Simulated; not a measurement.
## Al (Fm-3m) as a conductor: channels at the Fermi level

Aim: how many channels does Al (Fm-3m) offer at the Fermi level, and how does that depend on direction?

Calculated with an electronic-structure code; plane-wave DFT, r2SCAN, PAW files; ballistic transport by layer matching (Landauer), zero bias.

## Step 1: The starting structure

It takes space group Fm-3m (No. 225, cubic). Conventional cell: a = 4.050 Å, b = 4.050 Å, c = 4.050 Å, α = 90.00°, β = 90.00°, γ = 90.00°. Al has 12 Al at 2.86 Å nearest.

Coordinates:

```cif
data_structure
_symmetry_space_group_name_H-M 'P 1'
_symmetry_Int_Tables_number 1
_cell_length_a 2.8635
_cell_length_b 2.8635
_cell_length_c 2.8635
_cell_angle_alpha 60.000
_cell_angle_beta 60.000
_cell_angle_gamma 60.000
_cell_volume 16.60
loop_
_atom_site_label
_atom_site_type_symbol
_atom_site_fract_x
_atom_site_fract_y
_atom_site_fract_z
_atom_site_occupancy
Al1 Al 0.00000 0.00000 0.00000 1
```

## Step 2: Ground state

A single point of the primitive cell comes first: the pressure and the density of states show where the cell and the Fermi level stand, and the states by energy give velocity sums over the whole Fermi surface.

input.yaml

```yaml
crystal:
  lattice:
    - [0.0, 2.024805, 2.024805]
    - [2.024805, 0.0, 2.024805]
    - [2.024805, 2.024805, 0.0]
  atoms:
    - { symbol: Al, position: [0.0, 0.0, 0.0] }
hamiltonian:
  xc: r2scan
scf:
  occupations: { method: fermi_dirac, width: 0.1 }
kpoints:
  mp_grid: { grid: [17, 17, 17] }
output:
  states_by_energy: { minimum_broadening: 0.025 }
  dos: { projected: false, e_range: [-8, 6], de: 0.05 }
  forces: true
  stress: true
```

Run with:

```console
> dft run input.yaml --threads 2 --pin off --max-ram 4096MiB --backend cpu --events-out ev --progress --plain --runs-dir out
```

Numbers of over 12 decimals in the logs are rounded to 6 here.

The program printed:

```text
Engine: dft, x86_64-unknown-linux-gnu
Pseudopotentials: kind: paw
Pseudopotential: Al, paw, valence charge 3, recommended cutoff 500 eV (meta_gga), Al.paw
Functional definition: r2SCAN
  parameter k0 = 0.174
  parameter k1 = 0.065
  parameter a1 = 4.9479
  exchange = r2scan_x(k0 = k0, k1 = k1, a1 = a1)
  correlation = r2scan_c
Crystal: 1 atoms, lattice volume = 16.603 Å³
Basis set: ecut = 500 eV, 411 PW (Γ), exchange–correlation on 96×96×96 points (64 copies of the dense FFT grid, shifted against one another)
Bands: 6, of which v1, the nominal top of the filled ones, is band 2 counted from 1 (1 counted from 0)
Symmetry: 48 space group operations
Space group: Fm-3m (ITA 225), of the structure as read, at distance tolerance 2.6e-5 Å
k-points: 165 of 4913
Non-local potential: Al, projectors of the file, l = 0: 2, l = 1: 2, l = 2: 1
PAW form: soft (Blöchl's): semilocal exchange-correlation on the pseudo side does not see the compensation charge
PAW frozen core: Al, regenerated for the run's functional (the file was generated under x = pbe(κ = 0.804, μ = 0.219515), c = pbe(β = 0.066725))
PAW one-centre angular grid: Al, 302 points (default); XC on 160 Gauss nodes
Initial density: superposition of atomic densities (neutral atoms: chi_scale 0, normalization atom), corrected by the library's trained network
Initial wavefunctions: pseudopotential atomic-orbital guess
Functional: x = r2scan, c = r2scan; τ floored in thin density (d = 2e-4 eV/Å³)
SCF iter   1: F=—  HF=-540.403536 eV  |F-HF|=—  |Δ(HF+E_count)|=         —  Δρ=3.43e-3  dr2=2.20e-3  dr2_τ=4.16e-3  ethr=1.77e-3  ⟨swp⟩=4.8  Hψ=8549  notcnv=0
preconditioner: auto → none  [metal: Δε(μ)=0.017 eV  Ē_g=14.057 eV  σ=0.100 eV  W_gap=0.04  n_scr=0 (ndim 8)  ℏωp=15.8 eV  f_vac=0.000  D(μ)=0.36/eV (n_scr^D=0)]
SCF iter   2: F=—  HF=-540.411358 eV  |F-HF|=—  |Δ(HF+E_count)|=   7.82e-3  Δρ=2.29e-3  dr2=9.78e-4  dr2_τ=2.61e-6  ethr=7.34e-5  ⟨swp⟩=2.0  Hψ=3252  notcnv=0  defer=46
SCF iter   3: F=—  HF=-540.411300 eV  |F-HF|=—  |Δ(HF+E_count)|=   5.76e-5  Δρ=9.97e-4  dr2=1.75e-4  dr2_τ=5.55e-7  ethr=3.26e-5  ⟨swp⟩=1.0  Hψ=943  notcnv=0  defer=46
SCF iter   4: F=—  HF=-540.411294 eV  |F-HF|=—  |Δ(HF+E_count)|=   5.77e-6  Δρ=3.17e-4  dr2=1.70e-5  dr2_τ=2.42e-8  ethr=5.85e-6  ⟨swp⟩=1.0  Hψ=943  notcnv=0  defer=46
SCF iter   5: F=—  HF=-540.411295 eV  |F-HF|=—  |Δ(HF+E_count)|=   5.82e-7  Δρ=5.71e-5  dr2=5.37e-7  dr2_τ=6.31e-10  ethr=5.66e-7  ⟨swp⟩=1.0  Hψ=943  notcnv=0  defer=46
SCF iter   6: F=-540.411295 eV  HF=-540.411295 eV  |F-HF|=1.27e-9  |Δ(HF+E_count)|=   5.34e-8  Δρ=7.14e-6  dr2=8.60e-9  dr2_τ=1.21e-11  ethr=3.33e-9  ⟨swp⟩=5.1  Hψ=4942  notcnv=0
SCF 1 converged in 6 iterations: F = -540.411295 eV  dr2 = 8.60e-9
  greatest PAW one-centre occupation: 0.435 electrons in one spin orbital (limit 2), on the Al atom at site 0 (counted from 0), in its partial waves of l = 0
NSCF: frozen V_eff on 8 k-points
SCF converged after 6 iterations
Free energy (F): -540.411295 eV
Harris-Foulkes:  -540.411295 eV  (|F-HF|=1.27e-9)
Internal energy: -540.399693 eV  (E = F + TS)
E sigma→0 (E₀):  -540.405494 eV
Entropy (-TS):   -0.011602 eV (-11.602 meV/atom)
Fermi energy:    7.913144 eV
--- Per-component energies (eV) ---
  E_band       = 9.646572
  E_kinetic    = 22.873642
  E_local      = 10.179898  (includes V_loc(G=0)·N_el)
  E_nonlocal   = 9.516664
  E_hartree    = 0.114021
  E_xc         = -36.617431
  E_vxc        = -31.026394  (∫ρ·V_xc dr)
  E_paw        = -473.043326  (= ΣΔE_a)
  E_vpaw       = -3.344985  (= ΣTr[D̂ρ^β])
  E_aug_tail   = -0.000001  (compensation charges beyond the density's cutoff)
  E_vtau       = 1.219713  (kinetic-family band-sum trace: ∫τ·v_τ [+ j·A + Jᵃ·Aᵃ] dr)
  E_ewald      = -73.363052
  E_core_change = -0.060108  (= ΣΔE_core)
  E_smearing   = -0.011602  (= −TS)
  E_closure    = -0.000000  (closes the sum)
  Σ components = -540.411295   (vs F -540.411295, Δ=0.00e0)
--- Forces (eV/Å), atoms counted from 1 ---
  atom   1  Al     0.00000000     0.00000000     0.00000000
  max |Σ_I F_I| component: 1.28e-34 eV/Å
--- Stress (GPa, compression-positive) ---
       -3.468802      -0.000000      -0.000000
       -0.000000      -3.468802       0.000000
       -0.000000      -0.000000      -3.468802
  P = ⅓ Tr σ = -3.4688 GPa (-34.688 kbar)
--- Band table (eV; the first three rows and the last of 165) ---
  k-point 0: bands = ["-3.8839", "21.1594", "21.1594", "21.1594", "23.0619", "23.0619"]
  k-point 1: bands = ["-3.7843", "19.5021", "20.8537", "20.8537", "23.5229", "23.5229"]
  k-point 2: bands = ["-3.4862", "17.0246", "20.3280", "20.3280", "23.5867", "24.4777"]
  k-point 164: bands = ["6.1917", "7.2663", "8.3452", "9.6279", "23.8850", "24.7721"]
```

The job ended after 22 s (2 threads of AMD EPYC 9R45, shared host; peak memory 0.75 GiB; 43 s of CPU time).

In the SCF lines HF is the Harris–Foulkes energy and dr2 the Hartree energy of the density residual, in eV; the loop may stop once dr2 is under the threshold and the program's other checks hold. Hψ counts applications of the Hamiltonian.

This step gave:

| Quantity | Value |
| --- | --- |
| free energy | -540.4113 eV |
| energy at zero smearing | -540.4055 eV |
| Fermi energy | 7.913 eV |
| pressure | -3.469 GPa |

The density of states has structure finer than the step of the table below, so its rows give means over 0.5 eV, whole bins alone (the curve runs from -8 to 6 eV). Peaks (eV: height): -5.15: 0.333, -3.15: 0.387, -1.70: 0.364, -0.65: 0.432.

Cut short of the highest computed levels, where the bands run out. Density of states against energy, zero at the Fermi level; means over each step:

```tsv
energy (eV)	density of states (states/eV a cell)
-7.5	0.227
-7.0	0.241
-6.5	0.255
-6.0	0.269
-5.5	0.294
-5.0	0.315
-4.5	0.290
-4.0	0.306
-3.5	0.343
-3.0	0.365
-2.5	0.348
-2.0	0.306
-1.5	0.332
-1.0	0.403
-0.5	0.369
0.0	0.328
0.5	0.406
1.0	0.413
1.5	0.394
2.0	0.401
2.5	0.429
3.0	0.433
3.5	0.444
4.0	0.455
4.5	0.469
5.0	0.484
5.5	0.522
```

The pressure of -3.5 GPa shows that this functional would shrink the cell, by an amount that the stiffness sets; the lattice is kept as given.

## Step 3: Current along the normal of (100)

The cell is set up so that its first two vectors span the (100) plane. A perfect crystal passes every channel, so the count of right-moving states at the Fermi level is the result. The mesh across the current, 28×28, is finer than the density's, because channels open and close sharply across the zone. Energies from -0.27 to 0.27 eV in steps of 0.036 eV cover the slope of the Fermi function at 300 K, so the program can form a conductance.

System of this step: Al. The structure is cubic, space group Fm-3m (No. 225). The conventional cell has a = 4.050 Å, b = 4.050 Å, c = 4.050 Å, α = 90.00°, β = 90.00°, γ = 90.00°. Nearest to Al lie 12 Al at 2.86 Å. built on the (1 0 0) plane.

input.yaml

```yaml
crystal:
  lattice:
    - [2.8635066922, 0.0, 0.0]
    - [0.0, 2.8635066922, 0.0]
    - [0.0, 0.0, 4.04961]
  atoms:
    - { symbol: Al, position: [0.0, 0.0, 0.0] }
    - { symbol: Al, position: [0.5, 0.5, 0.5] }
hamiltonian:
  xc: r2scan
scf:
  occupations: { method: fermi_dirac, width: 0.1 }
kpoints:
  mp_grid: { grid: [14, 14, 10] }
output:
  transmission:
    leads: [[0, 0]]
    kmesh: [28, 28]
    e_range: [-0.27, 0.27]
    de: 0.036
```

The program printed:

```text
[...]
Crystal: 2 atoms, lattice volume = 33.205 Å³
Basis set: ecut = 500 eV, 855 PW (Γ), exchange–correlation on 96×96×120 points (64 copies of the dense FFT grid, shifted against one another)
Bands: 7, of which v1, the nominal top of the filled ones, is band 3 counted from 1 (2 counted from 0)
Symmetry: 32 space group operations
[...]
k-points: 216 of 1960
[...]
SCF iter   1: F=—  HF=-1080.798480 eV  |F-HF|=—  |Δ(HF+E_count)|=         —  Δρ=3.48e-3  dr2=4.63e-3  dr2_τ=8.33e-3  ethr=1.77e-3  ⟨swp⟩=5.1  Hψ=12071  notcnv=0
[...]
SCF iter   6: F=-1080.814183 eV  HF=-1080.814183 eV  |F-HF|=1.98e-9  |Δ(HF+E_count)|=   1.35e-8  Δρ=7.32e-6  dr2=1.72e-8  dr2_τ=4.14e-11  ethr=1.67e-9  ⟨swp⟩=3.2  Hψ=6300  notcnv=0
SCF 1 converged in 6 iterations: F = -1080.814183 eV  dr2 = 1.72e-8
[...]
transmission: 72 of 720 steps passed
transmission: 144 of 720 steps passed
[...]
transmission: 720 of 720 steps passed
SCF converged after 6 iterations
Free energy (F): -1080.814183 eV
[...]
Internal energy: -1080.788577 eV  (E = F + TS)
E sigma→0 (E₀):  -1080.801380 eV
Entropy (-TS):   -0.025606 eV (-12.803 meV/atom)
Fermi energy:    7.925228 eV
[...]
--- Band table (eV; the first three rows and the last of 216) ---
[...]
--- Transmission ---
  basis      : 89 plane waves across, 6 finite elements along
  points     : 120, standing for a mesh of 28 x 28
  filling    : by the input's occupations and mesh, since the crystals that have channels conduct as metals do. If one of these is a semiconductor, that mesh has misplaced its level
  energies   : 16 from -0.270000 to 0.270000 eV about the Fermi level, 0.036000 eV apart; the leads are filled to 0.000000 eV, and channels, transmission and decay are at 0.018000 eV
  crystal 0  : Al2, at the sites [0, 0], period 4.0496 Å: whole cells are its period
    offset         : up to 0.0000 Å between an atom of the period and one for which it stands
    filled         : 0.6 meV under the level at which it is neutral
    channels       : 1.562500e0 a spin
    conductance    : 1.4706e15 S/m² at 300 K; may be off by some 0.0 % by where its bands' edges are placed, 4.9 % from the k-mesh, 0.0 % from the distance to neutral
    slowest decay  : 0.0326 /Å at (0.5000, 0.4643)
```

Run time: 27 s. Hardware: 2 threads; peak memory 0.45 GiB.

This step gave:

- free energy: -1080.8142 eV
- energy at zero smearing: -1080.8014 eV
- Fermi energy: 7.925 eV
- cell area: 8.200 Å²
- ballistic conductance of the lead: 1.47e15 S/m²
- estimated errors of the lead's conductance: 0, 4.9, 0 % (band edges, k-mesh, distance from neutral)
- lead conductance per cell: 1.556 G₀

Per spin. Open channels, zone mean, lead against energy, zero at the Fermi level:

```tsv
energy (eV)	open channels, zone mean, lead
-0.270	1.44
-0.234	1.42
-0.198	1.45
-0.162	1.47
-0.126	1.48
-0.090	1.52
-0.054	1.50
-0.018	1.53
0.018	1.56
0.054	1.61
0.090	1.62
0.126	1.66
0.162	1.66
0.198	1.62
0.234	1.64
0.270	1.64
```

Open channels over k1 and k2. At -0.0180 eV from the Fermi level (the log's summary may quote the solved energy on the other side of it).

Values, 12 rows by 16 columns, each cell a mean:
```
1.49 2.47 1.86 1.94 2.00 1.96 1.86 1.86 1.86 1.86 1.88 2.00 2.00 1.84 2.08 2.65
2.20 2.00 2.76 2.02 1.53 1.20 1.00 1.00 1.00 1.00 1.04 1.29 1.71 2.49 2.51 1.78
2.00 1.96 1.94 1.37 1.00 1.00 1.31 1.43 1.67 1.43 1.12 1.00 1.18 1.55 1.96 2.00
2.00 1.96 1.24 1.00 1.18 1.06 1.06 1.43 1.43 1.31 1.00 1.24 1.00 1.00 1.63 2.00
2.00 1.71 1.00 1.00 1.53 1.04 1.00 1.00 1.00 1.00 1.00 1.16 1.41 1.00 1.14 2.00
2.00 1.71 1.00 1.24 2.00 1.14 1.00 1.00 1.00 1.00 1.00 1.57 1.76 1.06 1.14 2.00
2.00 1.71 1.00 1.00 1.94 1.12 1.00 1.00 1.00 1.00 1.00 1.49 1.57 1.00 1.14 2.00
2.00 1.80 1.08 1.00 1.16 1.00 1.00 1.00 1.00 1.00 1.00 1.00 1.16 1.00 1.31 2.00
2.00 2.00 1.53 1.00 1.18 1.06 1.37 1.86 1.86 1.73 1.12 1.24 1.00 1.12 1.84 2.00
2.00 1.84 2.27 1.82 1.08 1.00 1.00 1.00 1.24 1.00 1.00 1.00 1.33 2.18 1.98 1.94
1.98 2.47 2.51 1.94 1.88 1.59 1.29 1.29 1.29 1.29 1.35 1.71 2.00 2.04 2.76 1.94
1.84 1.76 2.08 2.00 2.00 2.00 2.00 2.00 2.00 2.00 2.00 2.00 2.00 1.96 2.18 1.69
```
Columns: k1 (b1) from -0.5 to 0.464; rows upwards: k2 (b2) from -0.5 to 0.464.

K parallel (0, 0); listed up to 1.5 Å⁻¹. The Im kz of the slowest decaying states by energy, zero at the Fermi level:

```tsv
energy (eV)	decay 1 (Å⁻¹)	decay 2 (Å⁻¹)	decay 3 (Å⁻¹)
-0.270	1.20	1.36	-
-0.234	1.20	1.36	-
-0.198	1.19	1.36	-
-0.162	1.19	1.35	-
-0.126	1.19	1.35	-
-0.090	1.18	1.34	-
-0.054	1.18	1.34	-
-0.018	1.17	1.34	-
0.018	1.17	1.33	-
0.054	1.17	1.33	-
0.090	1.16	1.32	-
0.126	1.16	1.32	-
0.162	1.15	1.31	-
0.198	1.15	1.31	1.50
0.234	1.15	1.31	1.50
0.270	1.14	1.30	1.49
```

The program's largest error estimate for it is 4.9 %, from the k-mesh.

By hand: G/A = G0 N/A = 7.748×10⁻⁵ S × 1.556 / 8.200×10⁻²⁰ m² = 1.47×10¹⁵ S/m², with N the thermal mean of the channels per spin.

## Step 4: Current along the normal of (110)

The cell is set up so that its first two vectors span the (110) plane. A perfect crystal passes every channel, so the count of right-moving states at the Fermi level is the result.

This run holds the same structure in another cell (b 2.864 → 4.050 Å, c 4.050 → 2.864 Å).

input.yaml

```yaml
crystal:
  lattice:
    - [2.8635066922, 0.0, 0.0]
    - [0.0, 4.04961, 0.0]
    - [0.0, 0.0, 2.8635066922]
  atoms:
    - { symbol: Al, position: [0.0, 0.0, 0.0] }
    - { symbol: Al, position: [0.5, 0.5, 0.5] }
hamiltonian:
  xc: r2scan
scf:
  occupations: { method: fermi_dirac, width: 0.1 }
kpoints:
  mp_grid: { grid: [14, 10, 14] }
output:
  transmission:
    leads: [[0, 0]]
    kmesh: [28, 20]
    e_range: [-0.27, 0.27]
    de: 0.036
```

The program printed:

```text
[...]
Crystal: 2 atoms, lattice volume = 33.205 Å³
Basis set: ecut = 500 eV, 855 PW (Γ), exchange–correlation on 96×120×96 points (64 copies of the dense FFT grid, shifted against one another)
Bands: 7, of which v1, the nominal top of the filled ones, is band 3 counted from 1 (2 counted from 0)
Symmetry: 32 space group operations
[...]
k-points: 216 of 1960
[...]
SCF iter   1: F=—  HF=-1080.798483 eV  |F-HF|=—  |Δ(HF+E_count)|=         —  Δρ=3.48e-3  dr2=4.63e-3  dr2_τ=8.33e-3  ethr=1.77e-3  ⟨swp⟩=5.1  Hψ=12072  notcnv=0
[...]
SCF iter   6: F=-1080.814183 eV  HF=-1080.814183 eV  |F-HF|=1.97e-9  |Δ(HF+E_count)|=   1.37e-8  Δρ=7.29e-6  dr2=1.71e-8  dr2_τ=4.12e-11  ethr=1.67e-9  ⟨swp⟩=3.2  Hψ=6286  notcnv=0
SCF 1 converged in 6 iterations: F = -1080.814183 eV  dr2 = 1.71e-8
[...]
transmission: 68 of 660 steps passed
transmission: 132 of 660 steps passed
[...]
transmission: 660 of 660 steps passed
SCF converged after 6 iterations
Free energy (F): -1080.814183 eV
[...]
Internal energy: -1080.788577 eV  (E = F + TS)
E sigma→0 (E₀):  -1080.801380 eV
Entropy (-TS):   -0.025606 eV (-12.803 meV/atom)
Fermi energy:    7.925228 eV
[...]
--- Band table (eV; the first three rows and the last of 216) ---
[...]
--- Transmission ---
  basis      : 125 plane waves across, 4 finite elements along
  points     : 165, standing for a mesh of 28 x 20
[...]
crystal 0  : Al2, at the sites [0, 0], period 2.8635 Å: whole cells are its period
[...]
filled         : 3.6 meV under the level at which it is neutral
    channels       : 2.069643e0 a spin
[...]
slowest decay  : 0.0138 /Å at (0.5000, 0.5000)
```

Wall time 57 s (2 threads); peak memory 0.43 GiB.

Numbers from this step:

```
cell area                                  : 11.60 Å²
ballistic conductance of the lead          : 1.37e15 S/m²
estimated errors of the lead's conductance : 0, 6.8, 0.2 % (band edges, k-mesh, distance from neutral)
lead conductance per cell                  : 2.047 G₀
```

Per spin. Open channels, zone mean, lead against energy, zero at the Fermi level:

```tsv
energy (eV)	open channels, zone mean, lead
-0.270	1.93
-0.234	1.93
-0.198	1.97
-0.162	1.97
-0.126	2.01
-0.090	2.02
-0.054	2.00
-0.018	2.02
0.018	2.07
0.054	2.12
0.090	2.11
0.126	2.10
0.162	2.19
0.198	2.21
0.234	2.22
0.270	2.19
```

Open channels over k1 and k2. At -0.0180 eV from the Fermi level (the log's summary may quote the solved energy on the other side of it).

Values, 12 rows by 16 columns, each cell a mean:
```
1.37 0.91 1.60 1.94 2.00 2.00 2.00 2.00 2.00 2.00 2.00 2.00 2.09 1.80 1.14 1.26
1.49 3.09 1.86 1.00 2.23 2.00 2.00 2.00 2.00 2.00 2.00 2.00 1.80 1.23 2.40 2.91
3.14 3.54 2.37 1.00 1.43 2.00 2.00 2.00 2.00 2.00 2.00 2.00 1.00 1.34 3.14 2.86
3.83 1.71 2.77 1.86 1.86 2.14 2.00 2.00 2.00 2.00 2.00 2.57 1.00 2.71 2.26 2.49
2.57 2.29 1.80 1.69 1.17 1.91 2.40 2.40 2.63 2.40 2.31 1.57 1.00 2.14 1.69 2.71
2.00 2.51 2.89 2.54 2.11 2.29 2.20 2.20 2.66 2.20 2.20 2.54 2.11 2.51 2.91 2.17
2.17 2.69 2.14 1.34 1.00 1.46 1.80 1.80 2.49 1.80 1.74 1.17 1.00 1.80 2.31 2.66
3.43 1.66 2.31 1.86 1.69 2.14 2.20 2.20 2.20 2.20 2.17 2.34 1.00 2.60 1.74 2.43
3.49 2.86 2.83 1.34 1.60 2.06 2.00 2.00 2.00 2.00 2.00 2.23 1.00 2.03 2.97 2.80
2.23 3.49 1.86 1.00 1.89 2.00 2.00 2.00 2.00 2.00 2.00 2.00 1.46 1.11 2.80 2.86
1.43 2.00 1.77 1.31 2.11 2.00 2.00 2.00 2.00 2.00 2.00 2.00 1.86 1.46 1.77 2.46
0.46 0.00 0.91 3.43 2.00 2.00 2.00 2.00 2.00 2.00 2.00 2.00 2.69 2.57 0.23 0.00
```
Columns: k1 (b1) from -0.5 to 0.464; rows upwards: k2 (b2) from -0.5 to 0.45.

K parallel (0, 0); listed up to 1.5 Å⁻¹. Im kz of the slowest decaying states against energy, zero at the Fermi level:

```tsv
energy (eV)	decay 1 (Å⁻¹)	decay 2 (Å⁻¹)
-0.270	1.36	1.38
-0.234	1.35	1.38
-0.198	1.35	1.37
-0.162	1.35	1.37
-0.126	1.34	1.37
-0.090	1.34	1.36
-0.054	1.33	1.36
-0.018	1.33	1.36
0.018	1.33	1.36
0.054	1.32	1.35
0.090	1.32	1.35
0.126	1.31	1.35
0.162	1.31	1.34
0.198	1.30	1.34
0.234	1.30	1.34
0.270	1.30	1.33
```

The ballistic conductance of the lead is 1.4e15 S/m², 7.0 % under the 1.5e15 S/m² of the last finished run, no more than the error estimates, leads' steps apart, of 4.9 and 6.8 % together.

(Continued in part 2 of 2.)

[Logs are printed without paths, hosts, clocks, repeated set-up lines and the standing remarks that a program may print on its own settings, such as how far it seeks lower states.]

[Hosts, paths, dates, database ids (printed as entryN), source tags and the programs' standing remarks are cut or masked in the printed files.]
